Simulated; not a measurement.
## ZrSe2 (P-3m1): phonons and vibrational spectra

Wanted: phonon frequencies of ZrSe2 (P-3m1) and what follows from them.

Program: an electronic-structure code. Level of theory: DFT PBEsol, scalar-relativistic, plane waves, PAW. Results are calculated unless marked as measured.

**What experiment says.**

“Stress-Tuned Optical Transitions in Layered 1T-MX2 (M= Hf, Zr, Sn; X= S, Se) Crystals” (2022, arxiv:2210.12074) quotes from earlier work for ZrSe2, 1T octahedral layered (bulk crystal): band gap (fundamental indirect gap, quoted from earlier experiment) 1.2 eV [Literature value; other experiments cited in the same table give 1.10 and 1.18 eV.].

For ZrSe2, 1T (CdI2-type) (flake of unintercalated crystal), “Near Room-Temperature Intrinsic Exchange Bias in an Fe Intercalated ZrSe2 Spin Glass” (2023, pmc:10510322) gives, by Raman, 532 nm excitation: Raman mode (Eg, in-plane) 147 cm⁻¹; Raman mode (A1g, out-of-plane) 194 cm⁻¹.

## 1. The structure

Symmetry: P-3m1, No. 164, trigonal system. Conventional cell: a = 3.811 Å, b = 3.811 Å, c = 6.400 Å, α = 90.00°, β = 90.00°, γ = 120.00°. Zr has 6 Se at 2.70 Å nearest. Nearest to Se lie 3 Zr at 2.70 Å. Farther neighbours and most contacts between anions are not listed.

Coordinates:

```cif
data_structure
_symmetry_space_group_name_H-M 'P 1'
_symmetry_Int_Tables_number 1
_cell_length_a 3.8112
_cell_length_b 3.8112
_cell_length_c 6.3999
_cell_angle_alpha 90.000
_cell_angle_beta 90.000
_cell_angle_gamma 120.000
_cell_volume 80.50
loop_
_atom_site_label
_atom_site_type_symbol
_atom_site_fract_x
_atom_site_fract_y
_atom_site_fract_z
_atom_site_occupancy
Zr1 Zr 0.00000 0.00000 0.00000 1
Se2 Se 0.66667 0.33333 0.75588 1
Se3 Se 0.33333 0.66667 0.24412 1
```

## 2. Relaxation, smearing width 0.02 eV

Harmonic phonons are second derivatives at a point where the forces vanish, and they are wanted at zero stress, so atoms and cell are relaxed first.

File input.yaml:

```yaml
crystal:
  lattice:
    - [3.8111525102, 0.0, 0.0]
    - [-1.9055762551, 3.3005548915, 0.0]
    - [0.0, 0.0, 6.39990689]
  atoms:
    - { symbol: Zr, position: [0.0, 0.0, 0.0] }
    - { symbol: Se, position: [0.66666667, 0.33333333, 0.75588241] }
    - { symbol: Se, position: [0.33333333, 0.66666667, 0.24411759] }
kpoints:
  mp_grid: { grid: [12, 12, 6] }
hamiltonian:
  xc: pbesol
scf:
  occupations: { method: gaussian, width: 0.02 }
output:
  forces: true
  stress: true
  eigenvalues: true
relax:
  adjacent_minimum: "off"
  f_tol: 0.005
  max_steps: 80
  cell: { stress_tol: 0.05 }
```

Run with:

```
dft run input.yaml --threads 8 --pin off --max-ram 14336MiB --backend cpu --events-out ev --progress --plain --runs-dir out
```

Numbers of over 12 decimals in the logs are rounded to 6 here.

Output:

```text
Engine: dft, aarch64-unknown-linux-gnu
Pseudopotentials: kind: paw
Pseudopotential: Zr, paw, valence charge 12, recommended cutoff 420 eV (normal), Zr.paw
Pseudopotential: Se, paw, valence charge 16, recommended cutoff 420 eV (normal), Se.paw
Functional definition: PBEsol
  exchange = pbesol_x
  correlation = pbesol_c
Crystal: 3 atoms, lattice volume = 80.504 Å³
Basis set: ecut = 420 eV, 1581 PW (Γ), exchange–correlation on 54×54×90 points (8 copies of the dense FFT grid, shifted against one another)
Bands: 27, of which v1, the nominal top of the filled ones, is band 22 counted from 1 (21 counted from 0)
Symmetry: 12 space group operations
Space group: P-3m1 (ITA 164), of the structure as read, at distance tolerance 4.3e-5 Å
k-points: 100 of 864
Non-local potential: Zr, projectors of the file, l = 0: 3, l = 1: 2, l = 2: 2, l = 3: 2
Non-local potential: Se, projectors of the file, l = 0: 2, l = 1: 2, l = 2: 3, l = 3: 1
PAW form: soft (Blöchl's): semilocal exchange-correlation on the pseudo side does not see the compensation charge
PAW frozen core: Zr, regenerated for the run's functional, and the local potential with it (the file was generated under x = pbe(κ = 0.804, μ = 0.219515), c = pbe(β = 0.066725))
PAW frozen core: Se, regenerated for the run's functional, and the local potential with it (the file was generated under x = pbe(κ = 0.804, μ = 0.219515), c = pbe(β = 0.066725))
PAW one-centre angular grid: Zr, 590 points (default); XC on 64 Gauss nodes
PAW one-centre angular grid: Se, 590 points (default); XC on 64 Gauss nodes
Initial density: superposition of atomic densities (neutral atoms: chi_scale 0, normalization atom), corrected by the library's trained network
Initial wavefunctions: pseudopotential atomic-orbital guess
Functional: x = pbesol(κ = 0.804, μ = 0.123457), c = pbesol(β = 0.046)
SCF iter   1: F=—  HF=-14981.047000 eV  |F-HF|=—  |Δ(HF+E_count)|=         —  Δρ=2.43e-3  dr2=6.84e-3  ethr=1.77e-3  ⟨swp⟩=6.3  Hψ=10635  notcnv=0
preconditioner: auto → Resta (q_TF=auto, 2.467 Å⁻¹)  ε∞=5.5  [insulator: Δε(μ)=0.362 eV  Ē_g=7.773 eV  σ=0.020 eV  W_gap=1.00  n_scr=22 (ndim 8)  ℏωp=16.6 eV  f_vac=0.100  D(μ)=0.00/eV (n_scr^D=0)  ε∞_Penn≈5.5]
SCF iter   2: F=—  HF=-14981.045636 eV  |F-HF|=—  |Δ(HF+E_count)|=   1.36e-3  Δρ=1.24e-3  dr2=1.02e-3  ethr=1.56e-5  ⟨swp⟩=2.9  Hψ=6068  notcnv=0  defer=100
SCF iter   3: F=—  HF=-14981.045769 eV  |F-HF|=—  |Δ(HF+E_count)|=   1.33e-4  Δρ=6.15e-4  dr2=3.12e-4  ethr=2.32e-6  ⟨swp⟩=1.7  Hψ=2745  notcnv=0  defer=100
SCF iter   4: F=—  HF=-14981.045879 eV  |F-HF|=—  |Δ(HF+E_count)|=   1.10e-4  Δρ=1.02e-4  dr2=1.55e-5  ethr=7.10e-7  ⟨swp⟩=2.0  Hψ=3400  notcnv=0  defer=100
SCF iter   5: F=—  HF=-14981.045882 eV  |F-HF|=—  |Δ(HF+E_count)|=   3.16e-6  Δρ=3.15e-5  dr2=9.42e-7  ethr=3.53e-8  ⟨swp⟩=2.0  Hψ=3387  notcnv=0  defer=100
SCF iter   6: F=—  HF=-14981.045883 eV  |F-HF|=—  |Δ(HF+E_count)|=   1.55e-6  Δρ=1.23e-5  dr2=2.12e-7  ethr=2.14e-9  ⟨swp⟩=2.0  Hψ=4700  notcnv=0  defer=100
SCF iter   7: F=-14981.045884 eV  HF=-14981.045884 eV  |F-HF|=3.19e-9  |Δ(HF+E_count)|=   3.46e-7  Δρ=3.13e-6  dr2=1.74e-8  ethr=2.27e-10  ⟨swp⟩=7.7  Hψ=10913  notcnv=0
SCF 1 converged in 7 iterations: F = -14981.045884 eV  dr2 = 1.74e-8
  greatest PAW one-centre occupation: 1.000 electrons in one spin orbital (limit 2), on the Se atom at site 2 (counted from 0), in its partial waves of l = 2
relax step   1: F+E_penalty+E_count = -14981.04588358 eV  Δ(F+E_penalty+E_count) = +0.000e0 eV  max|allowed force component| = 9.837e-2 eV/Å  Δτ_max = 0.0000 Å  P = -2.393 GPa  Ω = 80.504 Å³  (7 SCF iters, dr2 threshold 1.00e-7 eV, accepted)
Crystal: 3 atoms, lattice volume = 72.188 Å³
Basis set: ecut = 420 eV, 1377 PW (Γ), exchange–correlation on 54×54×90 points (8 copies of the dense FFT grid, shifted against one another)
Initial density: handed on by an earlier stage of this run
Initial wavefunctions: those handed on with the density
iter 1 solved again at ethr=2.14e-3 eV; its pass at ethr=3.10e-3 eV (dr2=9.41e-1 eV) is discarded
SCF iter   1: F=—  HF=-14981.208052 eV  |F-HF|=—  |Δ(HF+E_count)|=         —  Δρ=1.72e-2  dr2=9.46e-1  ethr=2.14e-3  ⟨swp⟩=1.0  Hψ=13568  notcnv=0
preconditioner: auto → LDOS  [insulator: Δε(μ)=0.026 eV  Ē_g=7.945 eV  σ=0.020 eV  W_gap=0.56  n_scr=22 (ndim 8)  ℏωp=17.5 eV  f_vac=0.030  D(μ)=0.92/eV (n_scr^D=2)  ε∞_Penn≈5.8  β→1.0]
SCF iter   2: F=—  HF=-14981.337144 eV  |F-HF|=—  |Δ(HF+E_count)|=   1.29e-1  Δρ=2.20e-2  dr2=1.58e0  ethr=2.14e-3  ⟨swp⟩=3.5  Hψ=4753  notcnv=0  defer=1
preconditioner: auto → Resta (q_TF=auto, 2.512 Å⁻¹)  ε∞=5.3  [insulator: Δε(μ)=0.123 eV  Ē_g=8.465 eV  σ=0.020 eV  W_gap=1.00  n_scr=22 (ndim 8)  ℏωp=17.5 eV  f_vac=0.046  D(μ)=0.00/eV (n_scr^D=0)  ε∞_Penn≈5.3  β→0.5]
SCF iter   3: F=—  HF=-14981.072243 eV  |F-HF|=—  |Δ(HF+E_count)|=   2.65e-1  Δρ=6.75e-3  dr2=1.28e-1  ethr=2.14e-3  ⟨swp⟩=2.0  Hψ=3960  notcnv=0  defer=82
SCF iter   4: F=—  HF=-14981.050344 eV  |F-HF|=—  |Δ(HF+E_count)|=   2.19e-2  Δρ=1.42e-3  dr2=5.20e-3  ethr=2.90e-4  ⟨swp⟩=2.1  Hψ=3655  notcnv=0  defer=90
SCF iter   5: F=—  HF=-14981.049648 eV  |F-HF|=—  |Δ(HF+E_count)|=   6.96e-4  Δρ=5.16e-4  dr2=5.10e-4  ethr=1.18e-5  ⟨swp⟩=2.0  Hψ=3410  notcnv=0  defer=93
SCF iter   6: F=—  HF=-14981.049584 eV  |F-HF|=—  |Δ(HF+E_count)|=   6.46e-5  Δρ=8.58e-5  dr2=1.49e-5  ethr=1.16e-6  ⟨swp⟩=2.4  Hψ=3325  notcnv=0  defer=93
SCF iter   7: F=—  HF=-14981.049580 eV  |F-HF|=—  |Δ(HF+E_count)|=   3.71e-6  Δρ=5.46e-5  dr2=3.49e-6  ethr=3.38e-8  ⟨swp⟩=2.0  Hψ=4786  notcnv=0  defer=93
SCF iter   8: F=-14981.049581 eV  HF=-14981.049581 eV  |F-HF|=1.37e-7  |Δ(HF+E_count)|=   8.93e-7  Δρ=1.41e-5  dr2=2.29e-7  ethr=6.82e-10  ⟨swp⟩=7.5  Hψ=11958  notcnv=0
SCF 2 converged in 8 iterations: F = -14981.049581 eV  dr2 = 2.29e-7
relax step   2: F+E_penalty+E_count = -14981.04958100 eV  Δ(F+E_penalty+E_count) = -3.697e-3 eV  max|allowed force component| = 4.051e-2 eV/Å  Δτ_max = 0.0945 Å  P = +2.028 GPa  Ω = 72.188 Å³  energy of the carried Pulay correction = +9.278e-4 eV  (8 SCF iters, dr2 threshold 3.00e-7 eV, accepted)
Crystal: 3 atoms, lattice volume = 75.451 Å³
Basis set: ecut = 420 eV, 1497 PW (Γ), exchange–correlation on 54×54×90 points (8 copies of the dense FFT grid, shifted against one another)
iter 1 solved again at ethr=4.16e-4 eV; its pass at ethr=3.10e-3 eV (dr2=1.83e-1 eV) is discarded
SCF iter   1: F=—  HF=-14981.115898 eV  |F-HF|=—  |Δ(HF+E_count)|=         —  Δρ=7.42e-3  dr2=1.83e-1  ethr=4.16e-4  ⟨swp⟩=1.0  Hψ=13415  notcnv=0
preconditioner: auto → Resta (q_TF=auto, 2.494 Å⁻¹)  ε∞=5.5  [insulator: Δε(μ)=0.216 eV  Ē_g=8.102 eV  σ=0.020 eV  W_gap=1.00  n_scr=22 (ndim 8)  ℏωp=17.1 eV  f_vac=0.059  D(μ)=0.00/eV (n_scr^D=0)  ε∞_Penn≈5.5]
SCF iter   2: F=—  HF=-14981.084309 eV  |F-HF|=—  |Δ(HF+E_count)|=   3.16e-2  Δρ=2.03e-3  dr2=5.82e-3  ethr=4.16e-4  ⟨swp⟩=2.0  Hψ=3722  notcnv=0
SCF iter   3: F=—  HF=-14981.082864 eV  |F-HF|=—  |Δ(HF+E_count)|=   1.45e-3  Δρ=9.80e-4  dr2=1.54e-3  ethr=1.32e-5  ⟨swp⟩=2.8  Hψ=4966  notcnv=0
SCF iter   4: F=—  HF=-14981.082675 eV  |F-HF|=—  |Δ(HF+E_count)|=   1.88e-4  Δρ=3.78e-4  dr2=1.78e-4  ethr=3.51e-6  ⟨swp⟩=2.0  Hψ=3799  notcnv=0
SCF iter   5: F=—  HF=-14981.082696 eV  |F-HF|=—  |Δ(HF+E_count)|=   2.04e-5  Δρ=1.34e-4  dr2=2.28e-5  ethr=4.05e-7  ⟨swp⟩=2.0  Hψ=3367  notcnv=0
SCF iter   6: F=—  HF=-14981.082708 eV  |F-HF|=—  |Δ(HF+E_count)|=   1.22e-5  Δρ=3.64e-5  dr2=1.07e-6  ethr=5.18e-8  ⟨swp⟩=2.0  Hψ=3499  notcnv=0
SCF iter   7: F=-14981.082710 eV  HF=-14981.082710 eV  |F-HF|=7.71e-8  |Δ(HF+E_count)|=   1.79e-6  Δρ=6.01e-6  dr2=3.78e-8  ethr=6.82e-10  ⟨swp⟩=5.4  Hψ=11273  notcnv=0
SCF 3 converged in 7 iterations: F = -14981.082710 eV  dr2 = 3.78e-8
relax step   3: F+E_penalty+E_count = -14981.08270993 eV  Δ(F+E_penalty+E_count) = -3.313e-2 eV  max|allowed force component| = 1.720e-2 eV/Å  Δτ_max = 0.0323 Å  P = -0.217 GPa  Ω = 75.451 Å³  energy of the carried Pulay correction = +5.519e-4 eV  (7 SCF iters, dr2 threshold 3.00e-7 eV, accepted)
[...]
relax step   4: F+E_penalty+E_count = -14981.08486356 eV  Δ(F+E_penalty+E_count) = -2.154e-3 eV  max|allowed force component| = 2.241e-3 eV/Å  Δτ_max = 0.0148 Å  P = -0.115 GPa  Ω = 74.705 Å³  energy of the carried Pulay correction = +6.365e-4 eV  (6 SCF iters, dr2 threshold 3.00e-7 eV, accepted)
[...]
relax step   5: F+E_penalty+E_count = -14981.08556969 eV  Δ(F+E_penalty+E_count) = -7.061e-4 eV  max|allowed force component| = 2.431e-3 eV/Å  Δτ_max = 0.0212 Å  P = +0.045 GPa  Ω = 73.679 Å³  energy of the carried Pulay correction = +7.541e-4 eV  (6 SCF iters, dr2 threshold 2.06e-7 eV, accepted)
[...]
relax step   6: F+E_penalty+E_count = -14981.08563059 eV  Δ(F+E_penalty+E_count) = -6.090e-5 eV  max|allowed force component| = 2.302e-3 eV/Å  Δτ_max = 0.0044 Å  P = +0.005 GPa  Ω = 73.893 Å³  energy of the carried Pulay correction = +7.294e-4 eV  (6 SCF iters, dr2 threshold 2.18e-8 eV, accepted)
Basis set: ecut = 420 eV, 1449 PW (Γ), exchange–correlation on 50×50×90 points (8 copies of the dense FFT grid, shifted against one another)
Initial wavefunctions: pseudopotential atomic-orbital guess (no wavefunctions were taken with the density)
iter 1 solved again at ethr=6.04e-8 eV; its pass at ethr=3.10e-3 eV (dr2=2.66e-5 eV) is discarded
SCF iter   1: F=—  HF=-14981.084972 eV  |F-HF|=—  |Δ(HF+E_count)|=         —  Δρ=5.96e-5  dr2=3.23e-7  ethr=6.04e-8  ⟨swp⟩=3.2  Hψ=18417  notcnv=0
preconditioner: auto → Resta (q_TF=auto, 2.502 Å⁻¹)  ε∞=5.7  [insulator: Δε(μ)=0.089 eV  Ē_g=8.010 eV  σ=0.020 eV  W_gap=1.00  n_scr=22 (ndim 8)  ℏωp=17.3 eV  f_vac=0.035  D(μ)=0.00/eV (n_scr^D=0)  ε∞_Penn≈5.7]
SCF iter   2: F=—  HF=-14981.084967 eV  |F-HF|=—  |Δ(HF+E_count)|=   4.32e-6  Δρ=3.29e-5  dr2=1.62e-7  ethr=7.33e-10  ⟨swp⟩=2.0  Hψ=4805  notcnv=0
SCF iter   3: F=—  HF=-14981.084968 eV  |F-HF|=—  |Δ(HF+E_count)|=   2.08e-7  Δρ=1.16e-5  dr2=3.21e-8  ethr=3.68e-10  ⟨swp⟩=2.0  Hψ=3485  notcnv=0
SCF iter   4: F=—  HF=-14981.084968 eV  |F-HF|=—  |Δ(HF+E_count)|=   1.89e-8  Δρ=2.42e-6  dr2=2.06e-9  ethr=7.30e-11  ⟨swp⟩=2.4  Hψ=3832  notcnv=0
SCF iter   5: F=—  HF=-14981.084968 eV  |F-HF|=—  |Δ(HF+E_count)|=  3.78e-10  Δρ=5.21e-7  dr2=1.76e-10  ethr=4.68e-12  ⟨swp⟩=2.0  Hψ=3496  notcnv=0
SCF iter   6: F=-14981.084968 eV  HF=-14981.084968 eV  |F-HF|=1.64e-11  |Δ(HF+E_count)|=  1.20e-10  Δρ=1.03e-7  dr2=1.72e-11  ethr=1.00e-12  ⟨swp⟩=5.9  Hψ=12062  notcnv=0
SCF 7 converged in 6 iterations: F = -14981.084968 eV  dr2 = 1.72e-11
relax step   7: F+E_penalty+E_count = -14981.08496762 eV  Δ(F+E_penalty+E_count) = +6.630e-4 eV  max|allowed force component| = 2.001e-3 eV/Å  Δτ_max = 0.0000 Å  P = +0.002 GPa  Ω = 73.893 Å³  stress off target by 4.46e-3 GPa  SCF on the basis re-selected at this cell (its energy is not comparable with the rows above)  (6 SCF iters)
basis re-selected at this cell: Δ(F+E_penalty+E_count) = +6.630e-4 eV, ΔP = -0.003 GPa vs the last step (what re-selecting the basis moved, of the pressure what is left beyond the Pulay correction that the steps carried, after the strain that the cell walked since its last selection, with what the two solves' SCF thresholds leave and, on support functions, any second-order correction that the steps lacked; it is no measure of the basis error at this ecutwfc). The dense FFT grid was sized anew with the basis: this SCF ran on 25×25×45 points, the steps before it on 27×27×45, so part of this shift can come from that change (see relax.cell in the input reference). [rest of the remark cut]
SCF converged after 6 iterations
Free energy (F): -14981.084968 eV
Harris-Foulkes:  -14981.084968 eV  (|F-HF|=1.64e-11)
Internal energy: -14981.084967 eV  (E = F + TS)
E sigma→0 (E₀):  -14981.084967 eV
Entropy (-TS):   -0.000000 eV (-0.000 meV/atom)
Fermi energy:    9.365450 eV
--- Per-component energies (eV) ---
  E_band       = -875.846375
  E_kinetic    = 571.018608
  E_local      = -5700.577217  (includes V_loc(G=0)·N_el)
  E_nonlocal   = -1106.081933
  E_hartree    = 2695.940502
  E_xc         = -368.319648
  E_vxc        = -388.039796  (∫ρ·V_xc dr)
  E_paw        = -6634.575400  (= ΣΔE_a)
  E_vpaw       = 355.954066  (= ΣTr[D̂ρ^β])
  E_aug_tail   = -0.001162  (compensation charges beyond the density's cutoff)
  E_ewald      = -4440.671338
  E_core_change = 2.182621  (= ΣΔE_core)
  E_smearing   = -0.000000  (= −TS)
  E_closure    = -0.000000  (closes the sum)
  Σ components = -14981.084968   (vs F -14981.084968, Δ=0.00e0)
--- Forces (eV/Å), atoms counted from 1 ---
  atom   1  Zr    -0.00000000    -0.00000000    -0.00000000
  atom   2  Se    -0.00000000     0.00000000     0.00200079
  atom   3  Se     0.00000000    -0.00000000    -0.00200079
  max |Σ_I F_I| component: 4.34e-19 eV/Å
--- Stress (GPa, compression-positive) ---
        0.001058       0.000000       0.000000
        0.000000       0.001058       0.000000
        0.000000       0.000000       0.004465
  P = ⅓ Tr σ = 0.0022 GPa (0.022 kbar)
--- Band table (eV; the first three rows and the last of 100) ---
  k-point 0: bands = [... 18 lower, 6.6446, 9.2942, 9.3220, 9.3220, 10.3389, 10.3389, 10.6359, 13.5192, ... 1 higher]
  k-point 1: bands = [... 18 lower, 6.6594, 8.6550, 9.2664, 9.2664, 10.3307, 10.3307, 10.8975, 13.6345, ... 1 higher]
  k-point 2: bands = [... 18 lower, 6.6901, 7.5809, 9.1589, 9.1589, 10.3139, 10.3139, 11.1060, 13.8748, ... 1 higher]
  k-point 99: bands = [... 18 lower, 5.8485, 6.6854, 7.1638, 7.1638, 11.1740, 11.3832, 11.3832, 14.3385, ... 1 higher]
--- Relaxed structure (6 steps of the walk, 6 accepted, 1 SCFs on fresh bases) ---
  F+E_penalty+E_count = -14981.08496762 eV   max|allowed force component| = 2.001e-3 eV/Å   (the final SCF, on the basis selected at the relaxed cell)
  cell:  # Å, volume = 73.8927 Å³
    - [3.729102, 0, 0.0]
    - [-1.864551, 3.229497, 0]
    - [0.0, 0, 6.135675]
  atoms:
    - { symbol: Zr, position: [0, 0, 0] }
    - { symbol: Se, position: [0.666667, 0.333333, 0.741235] }
    - { symbol: Se, position: [0.333333, 0.666667, 0.258765] }
```

The job ended after 10 s (8 threads of Arm Neoverse V2, shared host; peak memory 0.58 GiB).

The steps of the relaxation:

| step | energy less that of the first step (eV) | largest force component (eV/Å) | pressure (GPa) | volume (Å³) |
| --- | --- | --- | --- | --- |
| 1 | 0.0000 | 0.0984 | -2.39 | 80.50 |
| 2 | -0.0037 | 0.0405 | 2.03 | 72.19 |
| 3 | -0.0368 | 0.0172 | -0.22 | 75.45 |
| 4 | -0.0390 | 0.0022 | -0.11 | 74.70 |
| 5 | -0.0397 | 0.0024 | 0.05 | 73.68 |
| 6 | -0.0397 | 0.0023 | 0.00 | 73.89 |
| 7* | -0.0391 | 0.0020 | 0.00 | 73.89 |

Relaxation steps marked * repeat the geometry before them on a plane-wave basis chosen anew for their cell, so energy and pressure can jump there.

Forces are held to the 12 operations that the run works with; a distortion that breaks them can't arise in this run.

```
conventional cell, symmetrised  before  after  change
                         a (Å)   3.811  3.729  -2.2 %
                         b (Å)   3.811  3.729  -2.2 %
                         c (Å)   6.400  6.136  -4.1 %
              volume (Å³/atom)   26.83  24.63  -8.2 %
```

The atoms that moved most (Å, as changes of fractional coordinates times the final cell):

```
atom     dx     dy      dz  length
 Se2  0.000  0.000  -0.090   0.090
 Se3  0.000  0.000   0.090   0.090
```

The relaxed structure:

```
Zr Se
1.0
     3.72910    0.00000    0.00000
    -1.86455    3.22950    0.00000
     0.00000    0.00000    6.13568
Zr Se
1 2
Cartesian
  0.0000 0.0000 0.0000
  1.8646 1.0765 4.5480
  0.0000 2.1530 1.5877
```

Numbers from this step:

```
pressure           : 0.002194 GPa
volume per atom    : 24.63 Å³
gap on the k-mesh  : 0.08853 eV
direct gap on mesh : 1.017 eV
```

In this step the volume went from 26.83 to 24.63 Å³/atom.

## 3. Bringing the structure to rest, smearing width 0.01 eV

The relaxation is repeated from its end, on the mesh and smearing that suit the cell and gap now reached.

input.yaml, the sections that differ from step 2:

```yaml
crystal:
  lattice:
    - [3.7291023876, 0.0, 0.0]
    - [-1.8645511938, 3.229497401, 0.0]
    - [0.0, 0.0, 6.1356751525]
  atoms:
    - { symbol: Zr, position: [0.0, 0.0, 0.0] }
    - { symbol: Se, position: [0.6666666667, 0.3333333333, 0.7412352277] }
    - { symbol: Se, position: [0.3333333333, 0.6666666667, 0.2587647723] }
scf:
  occupations: { method: gaussian, width: 0.01 }
# kpoints, hamiltonian, output, relax: as in step 2
```

Output:

```text
[...]
Crystal: 3 atoms, lattice volume = 73.893 Å³
Basis set: ecut = 420 eV, 1449 PW (Γ), exchange–correlation on 50×50×90 points (8 copies of the dense FFT grid, shifted against one another)
Bands: 27, of which v1, the nominal top of the filled ones, is band 22 counted from 1 (21 counted from 0)
Symmetry: 12 space group operations
[...]
k-points: 100 of 864
[...]
--- Relaxed structure (1 steps of the walk, 1 accepted, 1 SCFs on fresh bases) ---
[...]
cell:  # Å, volume = 73.8927 Å³
    - [3.729102, 0.0, 0.0]
    - [-1.864551, 3.229497, 0.0]
    - [0.0, 0.0, 6.1356751525]
  atoms:
    - { symbol: Zr, position: [0.0, 0.0, 0.0] }
    - { symbol: Se, position: [0.666667, 0.333333, 0.741235] }
    - { symbol: Se, position: [0.333333, 0.666667, 0.258765] }
[key lines of the parts left out:]
SCF converged after 5 iterations
Free energy (F): -14981.084968 eV
Fermi energy:    9.366068 eV
P = ⅓ Tr σ = 0.0022 GPa (0.022 kbar)
```

Run time: 2.9 s. Hardware: 8 threads; peak memory 0.55 GiB; 20 s of CPU time.

Little changed from the start: no atom moved by 0.005 Å and no cell edge by 0.1 %.

Numbers from this step:

- pressure: 0.002218 GPa

In this step the volume went from 24.63 to 24.63 Å³/atom.

## 4. Tight relaxation

Phonons need a cell at rest on their own settings, so the relaxation is repeated with tight tolerances on forces and stress on the k mesh and occupations of the first response run.

Edit input.yaml of step 3 so:

```diff
@@ -21,4 +21,4 @@
   adjacent_minimum: "off"
-  f_tol: 0.005
-  max_steps: 80
-  cell: { stress_tol: 0.05 }
+  f_tol: 0.001
+  max_steps: 60
+  cell: { stress_tol: 0.01 }
```

Output:

```text
[...]
Crystal: 3 atoms, lattice volume = 73.893 Å³
Basis set: ecut = 420 eV, 1449 PW (Γ), exchange–correlation on 50×50×90 points (8 copies of the dense FFT grid, shifted against one another)
Bands: 27, of which v1, the nominal top of the filled ones, is band 22 counted from 1 (21 counted from 0)
Symmetry: 12 space group operations
[...]
k-points: 100 of 864
[...]
--- Relaxed structure (3 steps of the walk, 2 accepted, 1 SCFs on fresh bases) ---
[...]
cell:  # Å, volume = 73.9151 Å³
    - [3.729254, 0.0, 0.0]
    - [-1.864627, 3.229629, 0]
    - [0.0, 0, 6.137033]
  atoms:
    - { symbol: Zr, position: [0, 0, 0] }
    - { symbol: Se, position: [0.666667, 0.333333, 0.741328] }
    - { symbol: Se, position: [0.333333, 0.666667, 0.258672] }
[key lines of the parts left out:]
SCF converged after 4 iterations
Free energy (F): -14981.084970 eV
Fermi energy:    9.361527 eV
P = ⅓ Tr σ = 0.0041 GPa (0.041 kbar)
```

The job ended after 5.6 s (8 threads; peak memory 0.57 GiB).

(Part 1 of 2 ends here.)

[Logs are printed without paths, hosts, clocks, repeated set-up lines and the standing remarks that a program may print on its own settings, such as how far it seeks lower states.]

[Hosts, paths, dates, database ids (printed as entryN), source tags and the programs' standing remarks are cut or masked in the printed files.]
